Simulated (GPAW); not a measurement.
# Near-edge structure at the B K edge of FeB (Cmcm), part 4 of 4

How does the B K edge of FeB (Cmcm) move when the bonds are compressed or stretched?

GPAW 26.7.0; X-ray absorption from dipole matrix elements to empty bands, plane-wave PAW LDA.

So far. Step 8 (Spectrum with XCH, B atom 3): This run also has another mesh (5×5×5 against 5×5×4), so the 10 % r.m.s. difference can't be laid on the changed setting alone. The highest intensity below 16 eV goes from 7.1 eV (1.52) to 7.6 eV (1.46).

### 10. Spectrum with XCH, B atom 3

Shorter bonds are expected to push antibonding states and scattering resonances up, and longer ones down; the cell is scaled to test that.

Changed against the first core-hole run: volume scale from 1 to 0.97.

xas.py reads:

```python
import numpy as np
from ase import Atoms
from ase.parallel import parprint, paropen
from gpaw import GPAW, PW, FermiDirac, Mixer, MixerDif, setup_paths
from gpaw.test import gen
setup_paths.insert(0, '.')
gen('B', name='fch1s', xcname='LDA', corehole=(1, 0, 1), write_xml=True)
from gpaw.mpi import world
world.barrier()

atoms = Atoms('Fe8B8',
    cell=[[1.43777899, -3.7535907, 2.89126627],
     [1.43777899, 3.7535907, 2.89126627],
     [-5.75111597, 0, 0]],
    scaled_positions=[[0.77076986, 0.47923014, 0.8125],
     [0.27076986, 0.97923014, 0.0625],
     [0.77076986, 0.47923014, 0.3125],
     [0.27076986, 0.97923014, 0.5625],
     [0.72923014, 0.02076986, 0.9375],
     [0.22923014, 0.52076986, 0.1875],
     [0.72923014, 0.02076986, 0.4375],
     [0.22923014, 0.52076986, 0.6875],
     [0.05839026, 0.19160974, 0.8125],
     [0.55839026, 0.69160974, 0.0625],
     [0.05839026, 0.19160974, 0.3125],
     [0.55839026, 0.69160974, 0.5625],
     [0.44160974, 0.30839026, 0.9375],
     [0.94160974, 0.80839026, 0.1875],
     [0.44160974, 0.30839026, 0.4375],
     [0.94160974, 0.80839026, 0.6875]],
    magmoms=[4.0, 4.0, 4.0, 4.0, 4.0, 4.0, 4.0, 4.0, 0.0, 0.0, 0.0, 0.0, 0.0, 0.0, 0.0, 0.0],
    pbc=True)
atoms.calc = calc = GPAW(legacy_gpaw=True, mode=PW(430, force_complex_dtype=True), xc='LDA', setups={8: 'fch1s'},
    kpts={'size': (4, 4, 4), 'gamma': True}, occupations=FermiDirac(0.1),
    charge=-1, mixer=MixerDif(0.05, 8, 50), maxiter=150,
    convergence={'density': 0.0001, 'eigenstates': 1e-6}, txt='scf.txt')
energy = atoms.get_potential_energy() + calc.get_reference_energy()
ef = calc.get_fermi_level()
out = dict(energy=energy, fermi=ef, forces=atoms.get_forces().tolist(), magmoms=atoms.get_magnetic_moments().tolist())
parprint(f'all-electron energy {energy:.4f} eV, Fermi level {ef:.4f} eV')
ev = np.array([[calc.get_eigenvalues(k, s) for k in range(len(calc.get_ibz_k_points()))] for s in range(calc.get_number_of_spins())])
out['homo'], out['lumo'], out['counts'] = ev[ev < ef].max(), ev[ev > ef].min(), sorted(set((ev < ef).sum((0, 2)).tolist()))
out['filled'] = (ev[:, 0] < ef).sum(1).tolist()

from ase.units import Ha
from gpaw.xas import dipole_matrix_elements
nb = int(calc.get_number_of_electrons() / 2) + 117
top, nb = nb, nb + 8 + nb // 12
nscf = calc.fixed_density(kpts={'size': (5, 5, 5), 'gamma': True}, nbands=nb,
    convergence={'bands': top, 'eigenstates': 5e-3}, maxiter=60, txt='nscf.txt')
cell = atoms.cell.array
ops = [cell.T @ U.T @ np.linalg.inv(cell.T) for U in nscf.wfs.kd.symmetry.op_scc]
E = np.arange(-6, 34, 0.1)
fwhm = np.interp(E, [4, 25], [0.9, 3.5])
Y, X, zero, highest = 0, 0, 1e9, 1e9
for spin in range(nscf.get_number_of_spins()):
    wfs = nscf.wfs
    mine = wfs.bd.get_slice()  # this rank's bands
    A = dipole_matrix_elements(wfs.setups[8])
    eps = np.zeros((wfs.kd.nibzkpts, nb))
    d = np.zeros((3, A.shape[1], wfs.kd.nibzkpts, nb), complex)
    for kpt in wfs.kpt_u:
        if kpt.s == spin and 8 in kpt.P_ani:
            eps[kpt.k, mine] = kpt.eps_n * Ha
            d[:, :, kpt.k, mine] = (kpt.weight * wfs.nspins / 2) ** 0.5 * np.inner(A, kpt.P_ani[8])
    world.sum(eps)
    world.sum(d)
    T = np.einsum('amkn,bmkn->abkn', d, d.conj()).real
    T = sum(np.einsum('ai,ijkn,bj->abkn', R, T, R) for R in ops) / len(ops)
    empty = eps > ef
    zero, highest = min(zero, eps[empty].min()), min(highest, eps[:, top - 1].min())
    lines = [(eps, T, empty)] if spin == 0 else lines + [(eps, T, empty)]
for eps, T, empty in lines:
    f = np.einsum('aakn->akn', T).reshape(3, -1)
    x = eps.ravel() - zero
    w = np.interp(x, E, fwhm) / 2.35482
    g = np.exp(-0.5 * ((E[:, None] - x) / w) ** 2) / (w * (2 * np.pi) ** 0.5)
    Y = Y + (f * empty.ravel()) @ g.T
    X = X + (f * ~empty.ravel()) @ g.T
out.update(E=E.round(2).tolist(), xas=Y.tolist(), xes=X.tolist(), zero=zero, valid=highest - zero, nk=len(eps), nb=nb)
for i in range(0, len(E), 10):
    parprint(f'{E[i]:7.2f}', *(f'{v:10.3e}' for v in Y[:, i]))
import json
with paropen('out.json', 'w') as f:
    json.dump(out, f)
```

Command:

```console
> OMP_NUM_THREADS=1 mpirun -n 4 gpaw python xas.py
```

Numbers of over 12 decimals in the logs are rounded to 6 here.

The program printed:

```text
Input parameters:
  charge: -1
  convergence: {density: 0.0001,
                eigenstates: 1e-06}
  kpts: {gamma: True,
         size: (4, 4, 4)}
  maxiter: 150
  mixer: {backend: pulay,
          beta: 0.05,
          method: difference,
          nmaxold: 8,
          weight: 50}
  mode: {ecut: 430.0,
         force_complex_dtype: True,
         name: pw}
  occupations: {fixmagmom: False,
[...]
2s:      -0.864526    -0.865247
2p:      -0.653666    -0.654690
*d:                   -0.075592
*f:                   -0.015154
-------------------------------
all-electron energy -281726.7296 eV, Fermi level 12.2905 eV
  -6.00  4.576e-59  6.766e-59  4.829e-59
  -5.00  1.249e-42  1.831e-42  1.354e-42
  -4.00  3.807e-29  5.473e-29  4.215e-29
  -3.00  1.323e-18  1.846e-18  1.494e-18
[...]
32.00  5.796e-04  5.718e-04  5.525e-04
  33.00  5.322e-04  5.144e-04  5.015e-04
[key lines of the parts left out:]
Converged after 25 iterations.
Dipole moment: (-0.269858, 0.764848, -0.538748) |e|*Ang
Free energy:   -167.373853
Fermi level: 12.29051
```

The job ended after 8.2 min (4 MPI ranks of Arm Neoverse V1, shared host; peak memory 0.87 GiB).

| E (eV) | first run | this run |
| --- | --- | --- |
| -2.0 | 0.00 | 0.00 |
| -1.0 | 0.00 | 0.00 |
| 0.0 | 0.38 | 0.38 |
| 1.0 | 1.04 | 1.01 |
| 2.0 | 1.35 | 1.31 |
| 3.0 | 1.41 | 1.42 |
| 4.0 | 1.17 | 1.21 |
| 5.0 | 0.79 | 0.83 |
| 6.0 | 0.86 | 0.77 |
| 7.0 | 1.51 | 1.37 |
| 8.0 | 1.17 | 1.26 |
| 9.0 | 1.18 | 1.13 |
| 10.0 | 1.22 | 1.20 |
| 11.0 | 1.24 | 1.22 |
| 12.0 | 1.02 | 1.09 |
| 13.0 | 0.93 | 0.93 |
| 14.0 | 0.88 | 0.88 |
| 15.0 | 0.77 | 0.82 |
| 16.0 | 0.78 | 0.77 |
| 17.0 | 0.79 | 0.78 |
| 18.0 | 0.70 | 0.75 |
| 19.0 | 0.62 | 0.66 |
| 20.0 | 0.56 | 0.59 |
| 21.0 | 0.47 | 0.52 |
| 22.0 | 0.37 | 0.42 |
| 23.0 | 0.32 | 0.34 |
| 24.0 | 0.33 | 0.32 |
| 25.0 | 0.37 | 0.35 |
| 26.0 | 0.41 | 0.39 |
| 27.0 | 0.46 | 0.43 |
| 28.0 | 0.52 | 0.49 |
| 29.0 | 0.57 | 0.54 |
| 30.0 | 0.58 | 0.58 |
| 31.0 | 0.55 | 0.57 |

This run also has another mesh (5×5×5 against 5×5×4), so the 5 % r.m.s. difference can't be laid on the changed setting alone. The highest intensity below 16 eV goes from 7.1 eV (1.52) to 7.4 eV (1.49).

The photon energy of the zero moves by -0.05 eV.

### 11. The volumes side by side

| volume | nearest distance (Å) | shift of the zero (eV) | maximum 1 (eV above own zero) | maximum 2 (eV above own zero) | maximum 3 (eV above own zero) |
| --- | --- | --- | --- | --- | --- |
| 0.91 | 1.721 | -0.15 | 3.0 | 7.9 | 11.4 |
| 0.94 | 1.740 | -0.10 | 2.9 | 7.6 | 11.2 |
| 0.97 | 1.758 | -0.05 | 2.8 | 7.4 | 11.0 |
| 1 | 1.776 | +0.00 | 2.7 | 7.1 | 10.7 |

The curves, each shifted by its zero's change so that they share one photon-energy axis, counted from the zero at V × 1:

| E (eV) | V × 0.91 | V × 0.94 | V × 0.97 | V × 1 |
| --- | --- | --- | --- | --- |
| -2.0 | 0.00 | 0.00 | 0.00 | 0.00 |
| -1.0 | 0.01 | 0.01 | 0.01 | 0.00 |
| 0.0 | 0.50 | 0.47 | 0.42 | 0.38 |
| 1.0 | 0.98 | 1.00 | 1.02 | 1.04 |
| 2.0 | 1.26 | 1.29 | 1.32 | 1.35 |
| 3.0 | 1.41 | 1.41 | 1.41 | 1.41 |
| 4.0 | 1.25 | 1.23 | 1.19 | 1.17 |
| 5.0 | 0.89 | 0.85 | 0.82 | 0.79 |
| 6.0 | 0.73 | 0.74 | 0.79 | 0.86 |
| 7.0 | 1.08 | 1.25 | 1.39 | 1.51 |
| 8.0 | 1.38 | 1.32 | 1.24 | 1.17 |
| 9.0 | 1.08 | 1.10 | 1.14 | 1.18 |
| 10.0 | 1.16 | 1.18 | 1.20 | 1.22 |
| 11.0 | 1.18 | 1.20 | 1.22 | 1.24 |
| 12.0 | 1.14 | 1.11 | 1.08 | 1.02 |
| 13.0 | 0.97 | 0.94 | 0.93 | 0.93 |
| 14.0 | 0.89 | 0.89 | 0.88 | 0.88 |
| 15.0 | 0.85 | 0.84 | 0.82 | 0.77 |
| 16.0 | 0.79 | 0.78 | 0.77 | 0.78 |
| 17.0 | 0.77 | 0.78 | 0.78 | 0.79 |
| 18.0 | 0.78 | 0.77 | 0.75 | 0.70 |
| 19.0 | 0.74 | 0.69 | 0.65 | 0.62 |
| 20.0 | 0.65 | 0.61 | 0.58 | 0.56 |
| 21.0 | 0.58 | 0.55 | 0.52 | 0.47 |
| 22.0 | 0.52 | 0.47 | 0.42 | 0.37 |
| 23.0 | 0.42 | 0.37 | 0.34 | 0.32 |
| 24.0 | 0.35 | 0.33 | 0.33 | 0.33 |
| 25.0 | 0.34 | 0.34 | 0.35 | 0.37 |
| 26.0 | 0.36 | 0.38 | 0.39 | 0.41 |
| 27.0 | 0.40 | 0.41 | 0.44 | 0.46 |
| 28.0 | 0.43 | 0.46 | 0.49 | 0.52 |
| 29.0 | 0.48 | 0.51 | 0.55 | 0.57 |
| 30.0 | 0.53 | 0.56 | 0.58 | 0.58 |

### 12. What came out

| Item | Value |
| --- | --- |
| absorber and edge | B K, atom 3 of the ground-state input (counted from 1) |
| surroundings | 2 B at 1.78 Å, 4 Fe at 2.15 Å, 2 Fe at 2.17 Å and 1 Fe at 2.18 Å (9-fold, site symmetry m2m) |
| highest intensity below 16 eV | 7.1 eV above the zero, height 1.52 |
| photon energy of the zero (spin-polarised hole, raw) | 185.5 eV (LDA puts this hole about 2 eV below PBE, itself good to a few eV) |

What this shows: From V × 0.91 to V × 1 the nearest distance grows by 0.055 Å and the zero moves by +0.15 eV. Above their own zero, the maxima move from 3.0 to 2.7 eV, from 7.9 to 7.1 eV and from 11.4 to 10.7 eV. The meshes differ between volumes, which adds to the changes. The B K edge of atom 3, with 2 B at 1.78 Å, 4 Fe at 2.15 Å, 2 Fe at 2.17 Å and 1 Fe at 2.18 Å (9-fold, site symmetry m2m), has its highest intensity of the first 16 eV at 7.1 eV above the zero, near 193 eV in photon energy (LDA puts this hole about 2 eV below PBE, itself good to a few eV), 1.5 times the mean level of the first 20 eV (Gaussian full width 0.9 eV up to 4 eV, rising linearly to 3.5 eV at 25 eV). At the B K edge of atom 3 polarisation matters most near 4.0 eV, where the curves differ by 2.5 on this scale. The hole lies in one spin channel, while the script sums the empty states of both and takes the lower zero; where the two channels are split, this blurs and shifts the curve. The spins start ferromagnetically in a simple order, which needn't be the measured one; gap and edge can depend on it. The holes are only 5.0 Å apart, so the shape is probably not converged with cell size; no larger cell was run here. The mesh is coarse (0.30 Å⁻¹ between points), so small maxima may be mesh ripples. The structure is a computed Materials Project entry and may be a hypothetical form.

[Banner, clock and machine lines of the logs are left out without a mark of their own.]

[Logs are printed without paths, hosts, clocks, repeated set-up lines and the standing remarks that a program may print on its own settings, such as how far it seeks lower states.]

[Hosts, paths, dates, database ids (printed as entryN), source tags and the programs' standing remarks are cut or masked in the printed files.]

[Lists of maxima count a maximum above −3 eV only where it reaches 4 % of the highest in the window and stands out from its surroundings by 2 % of it (1.5 % where it reaches 55 %); shoulders and weaker maxima are passed over, and of the rest the first, up to two pre-edge ones and the few strongest are named.]
